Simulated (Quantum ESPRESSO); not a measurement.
**AlAs under biaxial strain, [001] free**

How do the gap, the valleys and the masses of AlAs change in a film strained to its substrate, grown along [001]? The cell was relaxed beforehand at this level; its volume lies 3.6 % over that of the starting entry.

Calculated with Quantum ESPRESSO 7.5; DFT PBE, spin-orbit coupling, plane waves, PseudoDojo fully relativistic norm-conserving pseudopotentials, table fr-pbe-0.4-standard.

### Step 1. The starting structure

The structure is cubic, space group F-43m (No. 216). Conventional cell: a = 5.728 Å, b = 5.728 Å, c = 5.728 Å, α = 90.00°, β = 90.00°, γ = 90.00°. Nearest to Al lie 4 As at 2.48 Å. Nearest to As lie 4 Al at 2.48 Å. Farther neighbours are not listed.

### Step 2. Ground state

The ground state of the cell from which the strained cells are made.

The input, scf.in:

```
&CONTROL
  calculation = 'scf'
  prefix      = 'x'
  outdir      = './tmp'
  pseudo_dir  = './pseudo'
  tprnfor     = .true.
  tstress     = .true.
/
&SYSTEM
  ibrav       = 0
  nat         = 2
  ntyp        = 2
  ecutwfc     = 84.0
  occupations = 'fixed'
  nbnd        = 22
  noncolin    = .true.
  lspinorb    = .true.
/
&ELECTRONS
  conv_thr         = 1.0d-12
  mixing_beta      = 0.7
  electron_maxstep = 100
/
ATOMIC_SPECIES
 Al     26.9815  Al.upf
 As     74.9216  As.upf
CELL_PARAMETERS angstrom
     0.000000000    2.864175691    2.864175691
     2.864175691    0.000000000    2.864175691
     2.864175691    2.864175691    0.000000000
ATOMIC_POSITIONS crystal
 Al     0.000000000   0.000000000   0.000000000
 As     0.750000000   0.750000000   0.750000000
K_POINTS automatic
 6 6 6 0 0 0
```

Run with:

```console
OMP_NUM_THREADS=1 mpirun -n 4 pw.x -nk 4 -in scf.in > scf.out
```

The log of the run:

```text
Program PWSCF v.7.5

     This program is part of the open-source Quantum ESPRESSO suite
     for quantum simulation of materials; please cite
         "P. Giannozzi et al., J. Phys.:Condens. Matter 21 395502 (2009);
         "P. Giannozzi et al., J. Phys.:Condens. Matter 29 465901 (2017);
         "P. Giannozzi et al., J. Chem. Phys. 152 154105 (2020);
     in publications or presentations arising from this work. More details at

     Message from routine setup:
[...]
Total force =     0.000000     Total SCF correction =     0.000000

     Computing stress (Cartesian axis) and pressure

          total   stress  (Ry/bohr**3)                   (kbar)     P=        0.27
[...]
0.00000000   0.00000182   0.00000000            0.00        0.27        0.00
   0.00000000   0.00000000   0.00000182            0.00        0.00        0.27

     Writing all to output data dir ./tmp/x.save/ :
     XML data file, charge density, pseudopotentials, collected wavefunctions

   JOB DONE.
[key lines of the parts left out:]
!    total energy              =    -216.78918886 Ry
convergence has been achieved in  11 iterations
```

Elapsed: 35 s, on 4 MPI ranks of Intel Xeon at 2.80GHz (Skylake/Cascade Lake), shared host; peak memory 0.16 GiB; 2.3 min of CPU time.

This step gave:

| Item | Value |
| --- | --- |
| free energy | -2949.5672 eV |
| energy per atom | -1474.7836 eV |
| volume per atom | 23.50 Å³ |
| pressure | 0.02700 GPa |
| gap on the ground-state mesh | 1.398 eV |

At this level the gap is 1.40 eV on the k-mesh of the self-consistent run, which can miss the band edges.

### Step 3. Cell, strain +0 %

The unstrained member of the series.

scf.in: that of step 2 with these lines changed.

```diff
@@ -13,4 +13,5 @@
   ecutwfc     = 84.0
-  occupations = 'fixed'
-  nbnd        = 22
+  occupations = 'smearing'
+  smearing    = 'gaussian'
+  degauss     = 0.001
   noncolin    = .true.
@@ -19,3 +20,3 @@
 &ELECTRONS
-  conv_thr         = 1.0d-12
+  conv_thr         = 1.0d-10
   mixing_beta      = 0.7
@@ -27,4 +28,4 @@
 CELL_PARAMETERS angstrom
-     0.000000000    2.864175691    2.864175691
-     2.864175691    0.000000000    2.864175691
+     0.000000000    2.864175691    2.864672148
+     2.864175691    0.000000000    2.864672148
      2.864175691    2.864175691    0.000000000
```

The log of the run:

```text
[banner, memory and clock lines left out]
Program PWSCF v.7.5

     Message from routine setup:
     using ibrav=0 with symmetry is DISCOURAGED, use correct ibrav instead

     G-vector sticks info

     bravais-lattice index     =            0
     lattice parameter (alat)  =       7.6551  a.u.
     unit-cell volume          =     317.1764 (a.u.)^3
     number of atoms/cell      =            2
     number of atomic types    =            2
[...]
Total force =     0.000000     Total SCF correction =     0.000000

     Computing stress (Cartesian axis) and pressure

          total   stress  (Ry/bohr**3)                   (kbar)     P=        0.15
   0.00000122  -0.00000000   0.00000000            0.18       -0.00        0.00
  -0.00000000   0.00000122   0.00000000           -0.00        0.18        0.00
   0.00000000   0.00000000   0.00000056            0.00        0.00        0.08

     XML data file, charge density, pseudopotentials, collected wavefunctions
[key lines of the parts left out:]
!    total energy              =    -216.78918895 Ry
the Fermi energy is     6.4675 ev
convergence has been achieved in   9 iterations
```

Wall time 61 s (4 MPI ranks); peak memory 0.17 GiB.

The pressure is 0.01 GPa.

The run ends at a pressure of 0.01 GPa.

### Step 4. Band edges, strain +0 %

Central differences along 13 directions give the curvature at each extremum. Two step lengths are used, which the caption names.

The input, bands.in:

```
&CONTROL
  verbosity = 'high'
  calculation = 'bands'
  prefix      = 'x'
  outdir      = './tmp'
  pseudo_dir  = './pseudo'
/
&SYSTEM
  nbnd = 34
  ibrav       = 0
  nat         = 2
  ntyp        = 2
  ecutwfc     = 84.0
  occupations = 'smearing'
  smearing    = 'gaussian'
  degauss     = 0.001
  noncolin    = .true.
  lspinorb    = .true.
/
&ELECTRONS
  diago_full_acc = .true.
  diago_thr_init = 1.0d-9
  conv_thr         = 1.0d-10
  mixing_beta      = 0.7
  electron_maxstep = 100
/
ATOMIC_SPECIES
 Al     26.9815  Al.upf
 As     74.9216  As.upf
CELL_PARAMETERS angstrom
     0.000000000    2.864175691    2.864672148
     2.864175691    0.000000000    2.864672148
     2.864175691    2.864175691    0.000000000
ATOMIC_POSITIONS crystal
 Al     0.000000000   0.000000000   0.000000000
 As     0.750000000   0.750000000   0.750000000
K_POINTS crystal
 212
   0.000000000 -0.500000000 -0.500000000 1
   0.000000000 -0.481766091 -0.481766091 1
   0.018233909 -0.500000000 -0.481766091 1
   0.018237069 -0.481762931 -0.500000000 1
   0.012893321 -0.487106679 -0.474213359 1
  -0.012893321 -0.487106679 -0.500000000 1
   0.012895555 -0.474211124 -0.487106679 1
  -0.012895555 -0.500002235 -0.487106679 1
      [... 204 more points cut here ...]
```

Run with:

```console
OMP_NUM_THREADS=1 mpirun -n 4 pw.x -nk 4 -in bands.in > bands.out
```

The log of the run:

```text
[banner, memory and clock lines left out]
Program PWSCF v.7.5

     Atomic positions and unit cell read from directory:
     ./tmp/x.save/

     Message from routine setup:
     using ibrav=0 with symmetry is DISCOURAGED, use correct ibrav instead

     G-vector sticks info

     bravais-lattice index     =            0
     lattice parameter (alat)  =       7.6551  a.u.
     unit-cell volume          =     317.1764 (a.u.)^3
     number of atoms/cell      =            2
     number of atomic types    =            2
     number of electrons       =        18.00
[...]
k =-0.6814-0.0000 0.0000 (  4120 PWs)   bands (ev):

[...]
18.9341  18.9341

          k =-0.7072 0.0258 0.0000 (  4130 PWs)   bands (ev):

[...]
19.2063  19.2096

          k =-0.7072 0.0000 0.0258 (  4134 PWs)   bands (ev):

[...]
19.2067  19.2088

     [... levels at further points cut ...]
          k = 0.0112-0.0112-0.0112 (  4111 PWs)   bands (ev):

[...]
6.2128   6.2128   7.9197   7.9197  10.3323  10.3323  10.3643  10.3643
    10.3666  10.3669  14.8321  14.8321  15.0710  15.0718  15.0742  15.0750
    17.4326  17.4328

     XML data file, pseudopotentials, collected wavefunctions
```

The job ended after 5.2 min (4 MPI ranks; peak memory 0.09 GiB).

Principal masses from central differences at 0.008 and 0.03 1/Å; none where several bands meet, where no mass tensor could be fitted or where the gap at the point is too small for a parabola; 0.04 and 0.08 1/Å away from Γ, extrapolated to zero step, since the plane-wave count jumps with k; further search points (duplicates, points on the flank of a listed extremum, points without a mass tensor) are left out. Band extrema:

```csv
band,point,k1,k2,k3,valleys in the zone,degeneracy,E - E_VBM (eV),direct gap there (eV),m1 (m_e),m2 (m_e),m3 (m_e),DOS mass of one valley (m_e),conductivity mass (m_e),non-parabolicity (1/eV)
conduction,"(0,0.5,0.5)",0,0.5,0.5,3,2,1.398,3.528,0.243,0.243,0.896,0.375,0.321,-
conduction,Γ,0,0,0,1,2,1.671,1.671,0.102,0.102,0.102,0.102,0.102,0.69
valence,Γ,0,0,0,1,4,0,1.671,-,-,-,-,-,-
```

The gap is 1.398 eV.

### Step 5. Cell, strain -0.5 %

The strain in the plane is imposed. The free axis is adjusted in a few runs until its stress vanishes, with the ions relaxed where symmetry leaves them free; the last run is shown.

The cell differs from the one that the last finished run ended in (c 4.051 → 4.030 Å, γ 60.0 → 59.7°).

scf.in: that of step 3 with these lines changed.

```diff
@@ -28,5 +28,5 @@
 CELL_PARAMETERS angstrom
-     0.000000000    2.864175691    2.864672148
-     2.864175691    0.000000000    2.864672148
-     2.864175691    2.864175691    0.000000000
+     0.000000000    2.849854813    2.878227038
+     2.849854813    0.000000000    2.878227038
+     2.849854813    2.849854813    0.000000000
 ATOMIC_POSITIONS crystal
```

Run with:

```console
OMP_NUM_THREADS=1 mpirun -n 4 pw.x -nk 4 -in scf.in > scf.out
```

The log of the run:

```text
[banner, memory and clock lines left out]
Program PWSCF v.7.5

     Message from routine setup:
     using ibrav=0 with symmetry is DISCOURAGED, use correct ibrav instead

     G-vector sticks info

     bravais-lattice index     =            0
     lattice parameter (alat)  =       7.6542  a.u.
     unit-cell volume          =     315.4984 (a.u.)^3
     number of atoms/cell      =            2
     number of atomic types    =            2
[...]
Total force =     0.000000     Total SCF correction =     0.000000

     Computing stress (Cartesian axis) and pressure

          total   stress  (Ry/bohr**3)                   (kbar)     P=        3.74
   0.00003812  -0.00000000   0.00000000            5.61       -0.00        0.00
  -0.00000000   0.00003812   0.00000000           -0.00        5.61        0.00
   0.00000000   0.00000000   0.00000001            0.00        0.00        0.00

     XML data file, charge density, pseudopotentials, collected wavefunctions
[key lines of the parts left out:]
!    total energy              =    -216.78912651 Ry
the Fermi energy is     6.5814 ev
convergence has been achieved in   9 iterations
```

The job ended after 51 s (4 MPI ranks; peak memory 0.17 GiB; 3.4 min of CPU time).

With a free strain of +0.49 %, built into this cell, the stress on the free axis is gone.

### Step 6. Band edges, strain -0.5 %

The input, bands.in:

```
&CONTROL
  verbosity = 'high'
  calculation = 'bands'
  prefix      = 'x'
  outdir      = './tmp'
  pseudo_dir  = './pseudo'
/
&SYSTEM
  nbnd = 34
  ibrav       = 0
  nat         = 2
  ntyp        = 2
  ecutwfc     = 84.0
  occupations = 'smearing'
  smearing    = 'gaussian'
  degauss     = 0.001
  noncolin    = .true.
  lspinorb    = .true.
/
&ELECTRONS
  diago_full_acc = .true.
  diago_thr_init = 1.0d-9
  conv_thr         = 1.0d-10
  mixing_beta      = 0.7
  electron_maxstep = 100
/
ATOMIC_SPECIES
 Al     26.9815  Al.upf
 As     74.9216  As.upf
CELL_PARAMETERS angstrom
     0.000000000    2.849854813    2.878227038
     2.849854813    0.000000000    2.878227038
     2.849854813    2.849854813    0.000000000
ATOMIC_POSITIONS crystal
 Al     0.000000000   0.000000000   0.000000000
 As     0.750000000   0.750000000   0.750000000
K_POINTS crystal
 212
   0.000000000  0.500000000  0.500000000 1
   0.000000000  0.518142739  0.518142739 1
   0.018142739  0.500000000  0.518142739 1
   0.018323362  0.518323362  0.500000000 1
   0.012828854  0.512828854  0.525657708 1
  -0.012828854  0.512828854  0.500000000 1
   0.012956574  0.525785428  0.512828854 1
  -0.012956574  0.499872280  0.512828854 1
      [... 204 more points cut here ...]
```

Run with:

```console
OMP_NUM_THREADS=1 mpirun -n 4 pw.x -nk 4 -in bands.in > bands.out
```

The log of the run:

```text
[banner, memory and clock lines left out]
Program PWSCF v.7.5

     Atomic positions and unit cell read from directory:
     ./tmp/x.save/

     Message from routine setup:
     using ibrav=0 with symmetry is DISCOURAGED, use correct ibrav instead

     G-vector sticks info

     bravais-lattice index     =            0
     lattice parameter (alat)  =       7.6542  a.u.
     unit-cell volume          =     315.4984 (a.u.)^3
     number of atoms/cell      =            2
     number of atomic types    =            2
     number of electrons       =        18.00
[...]
k = 0.7364 0.0000 0.0000 (  4116 PWs)   bands (ev):

[...]
19.0041  19.0043

          k = 0.7106 0.0258 0.0000 (  4114 PWs)   bands (ev):

[...]
19.2700  19.2721

          k = 0.7106 0.0000 0.0258 (  4114 PWs)   bands (ev):

[...]
19.2541  19.2550

     [... levels at further points cut ...]
          k = 0.0112-0.0112-0.0112 (  4075 PWs)   bands (ev):

[...]
6.2782   6.2785   8.0163   8.0163  10.3964  10.3979  10.4258  10.4261
    10.4390  10.4403  14.9166  14.9166  15.0507  15.0515  15.2290  15.2298
    17.3774  17.3784

     XML data file, pseudopotentials, collected wavefunctions
```

Wall time 4.4 min (4 MPI ranks); peak memory 0.11 GiB.

Principal masses from central differences at 0.008 and 0.03 1/Å; none where several bands meet, where no mass tensor could be fitted or where the gap at the point is too small for a parabola; 0.04 and 0.08 1/Å away from Γ, extrapolated to zero step, since the plane-wave count jumps with k; none for the valence maximum, since another band lies close below it and the curvature changes within a few kT or between the two step lengths. Band extrema:

```csv
band,point,k1,k2,k3,valleys in the zone,degeneracy,E - E_VBM (eV),direct gap there (eV),m1 (m_e),m2 (m_e),m3 (m_e),DOS mass of one valley (m_e),conductivity mass (m_e),non-parabolicity (1/eV)
conduction,"(0,0.5,0.5)",0,0.5,0.5,2,2,1.357,3.537,0.243,0.245,0.894,0.376,0.322,-
conduction,"(0.5,0.5,0)",0.5,0.5,0,1,2,1.405,3.519,0.239,0.239,0.879,0.369,0.315,-
conduction,Γ,0,0,0,1,2,1.695,1.695,0.103,0.103,0.104,0.104,0.104,0.68
valence,Γ,0,0,0,1,2,0,1.695,-,-,-,-,-,-
```

The gap is 1.357 eV, -40 meV against the first member of the series.

### Step 7. Cell, strain +0.5 %

The cell differs from the one that the last finished run ended in (c 4.030 → 4.071 Å, α 60.2 → 59.8°, β 60.2 → 59.8°, γ 59.7 → 60.3°; other edges change by under 0.2 %).

scf.in: that of step 5 with these lines changed.

```diff
@@ -28,5 +28,5 @@
 CELL_PARAMETERS angstrom
-     0.000000000    2.849854813    2.878227038
-     2.849854813    0.000000000    2.878227038
-     2.849854813    2.849854813    0.000000000
+     0.000000000    2.878496569    2.851375878
+     2.878496569    0.000000000    2.851375878
+     2.878496569    2.878496569    0.000000000
 ATOMIC_POSITIONS crystal
```

Run with:

```console
OMP_NUM_THREADS=1 mpirun -n 4 pw.x -nk 4 -in scf.in > scf.out
```

The log of the run:

```text
[banner, memory and clock lines left out]
Program PWSCF v.7.5

     Message from routine setup:
     using ibrav=0 with symmetry is DISCOURAGED, use correct ibrav instead

     G-vector sticks info

     bravais-lattice index     =            0
     lattice parameter (alat)  =       7.6566  a.u.
     unit-cell volume          =     318.8691 (a.u.)^3
     number of atoms/cell      =            2
     number of atomic types    =            2
[...]
Total force =     0.000000     Total SCF correction =     0.000000

     Computing stress (Cartesian axis) and pressure

          total   stress  (Ry/bohr**3)                   (kbar)     P=       -3.42
  -0.00003492  -0.00000000   0.00000000           -5.14       -0.00        0.00
  -0.00000000  -0.00003492   0.00000000           -0.00       -5.14        0.00
   0.00000000   0.00000000   0.00000018            0.00        0.00        0.03

     XML data file, charge density, pseudopotentials, collected wavefunctions
[key lines of the parts left out:]
!    total energy              =    -216.78913573 Ry
the Fermi energy is     6.4070 ev
convergence has been achieved in   9 iterations
```

It took 55 s on 4 MPI ranks; peak memory 0.17 GiB; 3.7 min of CPU time.

With a free strain of -0.45 %, built into this cell, the stress on the free axis is gone.

### Step 8. Band edges, strain +0.5 %

The input, bands.in:

```
&CONTROL
  verbosity = 'high'
  calculation = 'bands'
  prefix      = 'x'
  outdir      = './tmp'
  pseudo_dir  = './pseudo'
/
&SYSTEM
  nbnd = 34
  ibrav       = 0
  nat         = 2
  ntyp        = 2
  ecutwfc     = 84.0
  occupations = 'smearing'
  smearing    = 'gaussian'
  degauss     = 0.001
  noncolin    = .true.
  lspinorb    = .true.
/
&ELECTRONS
  diago_full_acc = .true.
  diago_thr_init = 1.0d-9
  conv_thr         = 1.0d-10
  mixing_beta      = 0.7
  electron_maxstep = 100
/
ATOMIC_SPECIES
 Al     26.9815  Al.upf
 As     74.9216  As.upf
CELL_PARAMETERS angstrom
     0.000000000    2.878496569    2.851375878
     2.878496569    0.000000000    2.851375878
     2.878496569    2.878496569    0.000000000
ATOMIC_POSITIONS crystal
 Al     0.000000000   0.000000000   0.000000000
 As     0.750000000   0.750000000   0.750000000
K_POINTS crystal
 212
   0.000000000  0.500000000  0.500000000 1
   0.000000000  0.518325078  0.518325078 1
   0.018325078  0.500000000  0.518325078 1
   0.018152423  0.518152423  0.500000000 1
   0.012957787  0.512957787  0.525915574 1
  -0.012957787  0.512957787  0.500000000 1
   0.012835701  0.525793488  0.512957787 1
  -0.012835701  0.500122086  0.512957787 1
      [... 204 more points cut here ...]
```

Run with:

```console
OMP_NUM_THREADS=1 mpirun -n 4 pw.x -nk 4 -in bands.in > bands.out
```

The log of the run:

```text
[banner, memory and clock lines left out]
Program PWSCF v.7.5

     Atomic positions and unit cell read from directory:
     ./tmp/x.save/

     Message from routine setup:
     using ibrav=0 with symmetry is DISCOURAGED, use correct ibrav instead

     G-vector sticks info

     bravais-lattice index     =            0
     lattice parameter (alat)  =       7.6566  a.u.
     unit-cell volume          =     318.8691 (a.u.)^3
     number of atoms/cell      =            2
     number of atomic types    =            2
     number of electrons       =        18.00
[...]
k = 0.7296 0.0000-0.0000 (  4156 PWs)   bands (ev):

[...]
18.8700  18.8703

          k = 0.7038 0.0258-0.0000 (  4154 PWs)   bands (ev):

[...]
19.0920  19.0994

          k = 0.7038 0.0000 0.0258 (  4158 PWs)   bands (ev):

[...]
19.0431  19.0456

     [... levels at further points cut ...]
          k = 0.0112-0.0112-0.0112 (  4166 PWs)   bands (ev):

[...]
6.1637   6.1646   7.8219   7.8219  10.2638  10.2656  10.2956  10.2972
    10.3059  10.3062  14.7472  14.7472  14.9218  14.9226  15.0870  15.0879
    17.2954  17.2968

     XML data file, pseudopotentials, collected wavefunctions
```

Elapsed: 4.6 min, on 4 MPI ranks; peak memory 0.12 GiB; 18 min of CPU time.

Principal masses from central differences at 0.008 and 0.03 1/Å; none where several bands meet, where no mass tensor could be fitted or where the gap at the point is too small for a parabola; 0.04 and 0.08 1/Å away from Γ, extrapolated to zero step, since the plane-wave count jumps with k; none for the valence maximum, since another band lies close below it and the curvature changes within a few kT or between the two step lengths. Band extrema:

```csv
band,point,k1,k2,k3,valleys in the zone,degeneracy,E - E_VBM (eV),direct gap there (eV),m1 (m_e),m2 (m_e),m3 (m_e),DOS mass of one valley (m_e),conductivity mass (m_e),non-parabolicity (1/eV)
conduction,"(0,0.5,0.5)",0,0.5,0.5,2,2,1.405,3.519,0.241,0.243,0.897,0.375,0.32,-
conduction,"(0.5,0.5,0)",0.5,0.5,0,1,2,1.361,3.537,0.247,0.247,0.918,0.383,0.327,-
conduction,Γ,0,0,0,1,2,1.613,1.613,0.0996,0.1,0.1,0.1,0.1,0.7
valence,Γ,0,0,0,1,2,0,1.613,-,-,-,-,-,-
```

The gap is 1.361 eV, -36 meV against the first member of the series.

(Continued in part 2 of 4.)

[Launcher and loader lines and one remark on files are left out of these logs.]

[Logs are printed without paths, hosts, clocks, repeated set-up lines and the standing remarks that a program may print on its own settings, such as how far it seeks lower states.]

[Hosts, paths, dates, database ids (printed as entryN), source tags and the programs' standing remarks are cut or masked in the printed files.]
